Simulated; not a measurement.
Two G0W0 runs on AlP (F-43m).

Symmetry: F-43m, No. 216, cubic system. Conventional cell: a = 5.473 Å, b = 5.473 Å, c = 5.473 Å, α = 90.00°, β = 90.00°, γ = 90.00°. Nearest to Al lie 4 P at 2.37 Å. Nearest to P lie 4 Al at 2.37 Å. Farther neighbours are not listed.

```xyz
2
Lattice="0.0000 2.7365 2.7365 2.7365 0.0000 2.7365 2.7365 2.7365 0.0000" Properties=species:S:1:pos:R:3 pbc="T T T"
Al    0.0000    0.0000    0.0000
P     4.1047    4.1047    4.1047
```

The cell and positions are those that the Materials Project relaxed with its own functionals (PBE, PBE+U or r2SCAN), kept fixed.

The first (start PBE, 4×4×4 mesh, 122 empty bands, screening to 120 eV, PAW set soft_1 files; 1 × NVIDIA H100 80GB HBM3 (shared by 6 runs) with 3 threads of AMD EPYC 7R13 (Zen 3), shared host) gave, on its mesh: starting gap 1.57 eV, G0W0 gap 2.26 eV, RPA ε∞ (mean) 10.81, 13 s.

The second changes mesh from 4×4×4 to 6×6×6 and frequency model from contour deformation to plasmon pole. What does it give?

It gave: starting gap 1.59 eV, G0W0 gap 2.26 eV, RPA ε∞ (mean) 8.33, 16 s. The G0W0 gap moves by +0.0001 eV, +0.02 eV from the start and −0.02 eV from the correction. Σc changes by −0.12 eV at the valence top and +0.17 eV at the conduction bottom, and Σx − Vxc between them by −0.31 eV.

Limits: not at the basis limit; coarse k mesh.

[Paths, hosts, dates, memory and timing lines, banners, echoed tables and standing remarks are left out of the program output.]

[Logs are printed without paths, hosts, clocks, repeated set-up lines and the standing remarks that a program may print on its own settings, such as how far it seeks lower states.]

[Runs of the session that timed out or met a known fault of the program may be left out.]

[Cells called generated may have been cut or substituted from an entry of the Crystallography Open Database or the Materials Project.]

[Hosts, paths, dates, database ids (printed as entryN), source tags and the programs' standing remarks are cut or masked in the printed files.]
